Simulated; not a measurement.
# Calculated records

```
! title: La2InNi2: which magnetic order is lowest
! method: PBE; plane-wave spin-polarised DFT, collinear, PAW, self-consistent single point; PAW set soft_1 (and 1 further level or step)
! program: unnamed code
! settings of one run: cutoff 420 eV, 4×4×8 k-mesh, Fermi-Dirac occupations, smearing width 0.05 eV, search for lower states off, start orbitals atoms, PAW set soft 1
! cost: 4 runs, 4.8 min in all on 4 threads of Arm Neoverse V1, shared host (the runs of this entry)
! notes: The program’s warnings: seeded moment not kept. Functional: PBE. The cell is a computed entry of a database, at its computed volume; whether it is the phase that this substance takes at low temperature was not checked, so the results belong to this structure alone. The program’s own search for lower states was off in the run that this rests on.
! lowest state found: non-magnetic
! starts that kept a moment: 0 of 4
CELL_PARAMETERS angstrom
7.58620 0.00000 0.00000
0.00000 7.58620 0.00000
0.00000 0.00000 3.85115
ATOMIC_POSITIONS crystal
La 0.17542 0.67542 0.50000
La 0.82458 0.32458 0.50000
La 0.32458 0.17542 0.50000
La 0.67542 0.82458 0.50000
In 0.50000 0.50000 0.00000
In 0.00000 0.00000 0.00000
Ni 0.61998 0.11998 0.00000
Ni 0.38002 0.88002 0.00000
Ni 0.88002 0.61998 0.00000
Ni 0.11998 0.38002 0.00000
```

[Logs and program files are shortened in this print: banners, set-up blocks, solver, clock and traceback lines can be left out without a mark of their own.]

[Logs are printed without paths, hosts, clocks, repeated set-up lines and the standing remarks that a program may print on its own settings, such as how far it seeks lower states.]

[Hosts, paths, dates, database ids (printed as entryN), source tags and the programs' standing remarks are cut or masked in the printed files.]

[Where a cell is said to come from a database of computed structures, the database is the Materials Project.]
